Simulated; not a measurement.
# TaC (Fm-3m): in-plane stress against strain, fitted and tested on a withheld row

The database entry behind the starting cell differs from later determinations by our own check (0.1 to 0.3 % short, probably kX units), so it need not match the best structure at ambient conditions.

System: TaC (Fm-3m), 1 C and 1 Ta in the cell. From the study “TaC (Fm-3m): modes against biaxial strain in the (111) plane”.

Method: DFT LDA, scalar-relativistic, plane waves, PAW; PAW set soft_1. Settings shared by all rows: cutoff 420 eV, 16×16×16 k-mesh. Spin-orbit coupling is left out, which can matter for the heavy elements here. The runs are without spin polarisation, although the cell has an odd electron count. The PAW files were made for PBE; the program adapts parts of them to the functional of the run, but their partial waves stay those of PBE, an approximation that was not tested in this session. Only the zone centre was solved, so an instability at another wavevector cannot show here.

Stress is positive in compression; energies are extrapolated to zero smearing, and E0 is that at rest; the edges not held and the atoms are relaxed in each cell; all runs use 16×16×16 k points and Methfessel-Paxton smearing of 0.2 eV.

Computed values, one withheld:

| strain (%) | in-plane stress (GPa) |
| --- | --- |
| -4 | 31.02 |
| -3 | 22.85 |
| -2 | 14.91 |
| -1 | 7.24 |
| 0 | 0.00 |
| 1 | -6.70 |
| 2 | -12.90 |
| 3 | -18.55 |
| 4 | ? |

Q: What in-plane stress should the row at strain = 4 % hold? Fit a suitable law to the other rows.

**Law.** Hooke's law makes the stress proportional to the strain at first, and higher-order elasticity bends the line, so a cubic is fitted; stress is positive in compression. In symbols, σ = c0 + c1 x + c2 x² + c3 x³, x in %, with in-plane stress in GPa.

**Fit.** Least squares on 8 rows gives c0 = 0.037749, c1 = -7.002, c2 = 0.23472 and c3 = 0.011995.

| strain (%) | computed | fit | computed − fit |
| --- | --- | --- | --- |
| -4 | 31.02 | 31.034 | -0.014 |
| -3 | 22.85 | 22.832 | 0.018 |
| -2 | 14.91 | 14.885 | 0.025 |
| -1 | 7.24 | 7.262 | -0.022 |
| 0 | 0.00 | 0.038 | -0.038 |
| 1 | -6.70 | -6.718 | 0.018 |
| 2 | -12.90 | -12.931 | 0.031 |
| 3 | -18.55 | -18.532 | -0.018 |

The slope at zero strain gives a biaxial modulus of −100 c1 = 700 GPa in the (111) plane.

**Prediction.** At strain = 4 % the law predicts -23.447 GPa. The computed value is -23.71 GPa, 0.263 below the prediction (1.1 % of it). The row lies beyond the fitted rows, so this is an extrapolation. The miss is 11 times the rms residual of the fit, 0.024.

Wall times in the study that this comes from, which may hold more runs than are used here (LDA, TaC, 2 atoms, k-mesh 16×16×16, cutoff 420 eV), all on 4 threads of Intel Xeon at 2.70GHz, shared host:

| run | runs | wall time |
| --- | --- | --- |
| cell relaxation | 10 | 3.5 to 17 s each |
| DFPT phonons | 9 | 10 to 30 s each |

[Hosts, paths, dates, database ids (printed as entryN), source tags and the programs' standing remarks are cut or masked in the printed files.]
